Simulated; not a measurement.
# Bi_F in KF (Fm-3m), charge −2, part 2 of 2

Aim: the structure, spin and electronic states of Bi_F in KF (Fm-3m) with charge −2. The model is a cell of 54 host atoms with 1 F taken out and 1 Bi put in.

Plane-wave PAW DFT, PBEsol; relaxation and single points of a defect supercell at fixed charge in a uniform background.

So far: The starting structure; Relaxation, PBEsol.

### Step 3. Single point

Level of this step: plane-wave PAW DFT, PBEsol; single point of a charged defect supercell on the structure relaxed with PBEsol; PAW set soft_1.

Defect states can disperse in a cell of this size, so the energy is taken again at a 2×2×2 shifted mesh, on the relaxed structure. This run also reports how far each state near the gap is spread.

The sampling is now a 2×2×2 shifted mesh.

qm2.point/input.yaml reads:

```yaml
crystal:
  checkpoint: "../qm2.relax.run"
  host: checkpoint
total_charge: -2
basis:
  ecutwfc: 420
  xc_grid: 2
hamiltonian:
  xc: pbesol
  pseudopotentials: { kind: paw, paw: { folder: soft_1 }, xc_functional: pbe }
kpoints:
  mp_grid: { grid: [2, 2, 2], shift: [0.5, 0.5, 0.5] }
scf:
  occupations: { method: fermi_dirac, width: 0.01 }
  max_iter: 100
output:
  forces: true
  eigenvalues: true
  charged_corrections:
    epsilon: 2.02
    static_epsilon: 6.21
    defect_position: [0.5, 0.5, 0.5]
  eigenstates: { localisation: true }
  populations: true
checkpoint:
  read: "../qm2.relax.run"
  write: "../qm2.point.run"
  compress: false
  write_wavefunctions: false
  write_every: 100000
```

On the command line:

```console
dft run input.yaml --threads 4 --pin off --max-ram 7536MiB --backend cpu --events-out ev --progress --plain --runs-dir out
```

Numbers of over 12 decimals in the logs are rounded to 6 here.

Log:

```text
[...]
crystal.checkpoint: the structure is that of <dir>, a `relax` run, at its step 6: its result, under pbesol at a charge of -2 e; 54 atoms read, 0 with a starting moment; crystal.structure_sha256 for this input is
[...]
Crystal: 54 atoms, lattice volume = 1009.949 Å³
Basis set: ecut = 420 eV, 19795 PW (Γ), exchange–correlation on 160×160×160 points (8 copies of the dense FFT grid, shifted against one another)
Bands: 275, of which v1, the nominal top of the filled ones, is band 221 counted from 1 (220 counted from 0)
Symmetry: 1 space group operations
[...]
k-points: 4 of 8 (time reversal used)
[...]
Stability of the state it starts from, as read at its close in the unpolarized treatment: not read negative (Ritz values of 1 − χ₀K, real part plus size of imaginary part, from 1.1 to 1.8, by its mixing steps under no symmetry)
[...]
iter 1 solved again at ethr=9.05e-7 eV; its pass at ethr=3.10e-3 eV (dr2=4.00e-3 eV) is discarded
[...]
SCF iter   6: F=-74040.159615 eV  HF=-74040.159615 eV  |F-HF|=1.65e-8  |Δ(HF+E_count)|=   4.18e-7  Δρ=1.75e-6  dr2=5.24e-8  ethr=2.26e-11  ⟨swp⟩=9.8  Hψ=5776  notcnv=0
SCF 1 converged in 6 iterations: F = -74040.159615 eV  dr2 = 5.24e-8
[...]
SCF converged after 6 iterations
Free energy (F): -74040.159615 eV
[...]
Internal energy: -74040.159615 eV  (E = F + TS)
E sigma→0 (E₀):  -74040.159615 eV
Fermi energy:    7.625472 eV
[...]
--- Forces (eV/Å), atoms counted from 1 ---
  atom   1  K      0.00007600    -0.00053006    -0.00010434
  atom   2  F      0.00098861    -0.00301930    -0.00303425
  [... 7 atoms left out ...]
  atom  10  F     -0.00069901    -0.00954894    -0.00988716
  [... 1 atom left out ...]
  atom  12  F     -0.00950380     0.00007915     0.00959589
  [... 15 atoms left out ...]
  atom  28  Bi     0.00097908     0.00034849    -0.00122475
  atom  29  K     -0.00519293    -0.01139756    -0.01240908
  atom  30  F      0.00037412     0.00042278     0.00087696
  [... 2 atoms left out ...]
  atom  33  K     -0.00530998    -0.01264080    -0.01213793
  [... 1 atom left out ...]
  atom  35  K      0.01336594     0.00460952     0.00458970
  [... 9 atoms left out ...]
  atom  45  K     -0.01400197    -0.00405347    -0.00463417
  [... 1 atom left out ...]
  atom  47  K      0.00484604     0.01297441     0.01141320
  [... 3 atoms left out ...]
  atom  51  K      0.00536009     0.01134342     0.01368099
  [... 3 atoms left out ...]
  max |Σ_I F_I| component: 1.16e-6 eV/Å
--- Charged-cell corrections in eV (Makov–Payne, q = -2.000 e, ε = 2.020 of the electrons, 6.210 with the ions) ---
[...]
E_corr1          = +4.104279  (monopole, q²α_M/2εL)
  F Makov-Payne    = n/a  (the rows are of the electrons' constant alone; dft place-levels tells what screens the charge)
[...]
--- Band table (eV) ---
[...]
[... further k-points left out ...]
--- Löwdin populations: 54 sites ---
  site symbol       q [e]
     0      K      8.1487
     1      F      7.7757
  [... 7 atoms left out ...]
     9      F      7.7774
  [... 1 atom left out ...]
    11      F      7.7775
  [... 15 atoms left out ...]
    27     Bi     16.6983
    28      K      8.2205
    29      F      7.7775
  [... 2 atoms left out ...]
    32      K      8.2201
  [... 1 atom left out ...]
    34      K      8.2209
  [... 9 atoms left out ...]
    44      K      8.2195
  [... 1 atom left out ...]
    46      K      8.2203
  [... 3 atoms left out ...]
    50      K      8.2200
  [... 3 atoms left out ...]
  spilling = 0.005653 (of n_electrons = 442.000000)
```

Run time: 50 s. Hardware: 4 threads of Intel Xeon Platinum 8488C (Sapphire Rapids), shared host; peak memory 4.9 GiB.

Under PBEsol at a 2×2×2 shifted mesh the largest force component on this structure is 0.02 eV/Å.

States next to the filling edge at the first k-point, on the run's own zero (eigenstates.tsv). The participation number counts the atoms that a state is spread over, of 54; bands count from 0.

| spin | band | energy (eV) | occupation | participation | largest share on | share |
| --- | --- | --- | --- | --- | --- | --- |
| both | 215 | 1.797 | 2.00 | 6.2 | F22 | 0.25 |
| both | 216 | 1.798 | 2.00 | 5.9 | F46 | 0.27 |
| both | 217 | 1.800 | 2.00 | 7.0 | F44 | 0.19 |
| both | 218 | 7.024 | 2.00 | 3.3 | Bi28 | 0.54 |
| both | 219 | 7.054 | 2.00 | 3.1 | Bi28 | 0.56 |
| both | 220 | 7.058 | 2.00 | 3.1 | Bi28 | 0.56 |
| both | 221 | 8.180 | 0.00 | 52.9 | Bi28 | 0.03 |
| both | 222 | 9.492 | 0.00 | 51.0 | F54 | 0.03 |
| both | 223 | 9.989 | 0.00 | 46.6 | K5 | 0.03 |
| both | 224 | 9.989 | 0.00 | 46.6 | K19 | 0.03 |
| both | 225 | 10.018 | 0.00 | 43.4 | K53 | 0.04 |

Under PBEsol at the first k-point of a 2×2×2 shifted mesh, the highest filled state is spread over 3 of 54 atoms, and the lowest empty one, 1.12 eV above it, is spread over 53 of 54 atoms.

Valence electrons by atom (Löwdin), nearest atoms first, with the excess over far atoms of the same element, which can also hold differences between inequivalent host sites (the log counts sites from 0):

| atom | distance from the centre (Å) | electrons | excess |
| --- | --- | --- | --- |
| Bi28 | 0.03 | 16.698 | - |
| K35 | 2.99 | 8.221 | 0.072 |
| K29 | 3.00 | 8.220 | 0.072 |
| K47 | 3.00 | 8.220 | 0.072 |
| K33 | 3.01 | 8.220 | 0.072 |
| K51 | 3.02 | 8.220 | 0.071 |
| K45 | 3.03 | 8.220 | 0.071 |
| F30 | 3.97 | 7.777 | -0.001 |

From the caveats of place-levels on the PBEsol run of this state at a 2×2×2 shifted mesh, each cut to its opening words:

- charge −2: it parts from the run that its charge is read beside by 2 carriers, of which the mean alone is read, by its potential at epsilon 2.02, taken for that of held [...]
- charge −2: its alignment with the host at atomic sites is doubtful: the cell is too small to show whether the defect's potential has decayed: take a larger one

### Step 4. Outcome

```yaml
charge: −2
total_moment: none, the run has no spin polarisation
energy_gained_in_the_first_finished_relaxation_of_this_state_as_set_up: 4.49 eV, from the randomly displaced start
largest_displacement_from_the_ideal_sites: 0.37 Å
neighbours_of_bi28: K 3.00, K 3.01, K 3.01, K 3.01, K 3.01, K 3.02 Å
correction_by_place_levels_image_charge_and_alignment_pbesol: 0.46 eV
move_of_bi28_off_its_site: 0.02 Å
highest_filled_state_at_the_first_k_point: spread over 3 of 54 atoms
lowest_empty_state_at_the_first_k_point: 1.12 eV above it, spread over 53 of 54 atoms
```

In words: At charge −2 the cell relaxes by 4.49 eV from its start (a figure that depends in part on that start) in its first finished relaxation; after the last one (PBEsol) atoms stand up to 0.37 Å from the ideal sites; at the first k-point the highest filled state is spread over 3 of 54 atoms and the lowest empty one lies 1.12 eV above it. place-levels (PBEsol) holds charge −2 at 0 μB, and puts (−1/−2) at 5.90 eV above the valence top, with a gap of 6.15 eV. The energy fell by 4.492 eV from the randomly displaced start; against the sites as typed, K45 ends farthest off, by 0.37 Å, once the mean shift is taken out. Against a neutral run at the same places, place-levels reads the difference in charge as narrow (1.38 Å where it is widest against the cell, wide from 1.59 Å); the carrier so read can be that of either run. What this leaves open: PBEsol makes the gap too small and tends to spread out bound carriers; spin–orbit coupling, which can matter with heavy atoms, is left out.

[Logs are printed without paths, hosts, clocks, repeated set-up lines and the standing remarks that a program may print on its own settings, such as how far it seeks lower states.]

[Hosts, paths, dates, database ids (printed as entryN), source tags and the programs' standing remarks are cut or masked in the printed files.]

[A defect's name tells the site on which it was built; relaxed atoms can leave that site.]

[For some hosts the program warned that the k-mesh of the response run may be too coarse for force constants and the static dielectric constant; such warnings are not shown here.]
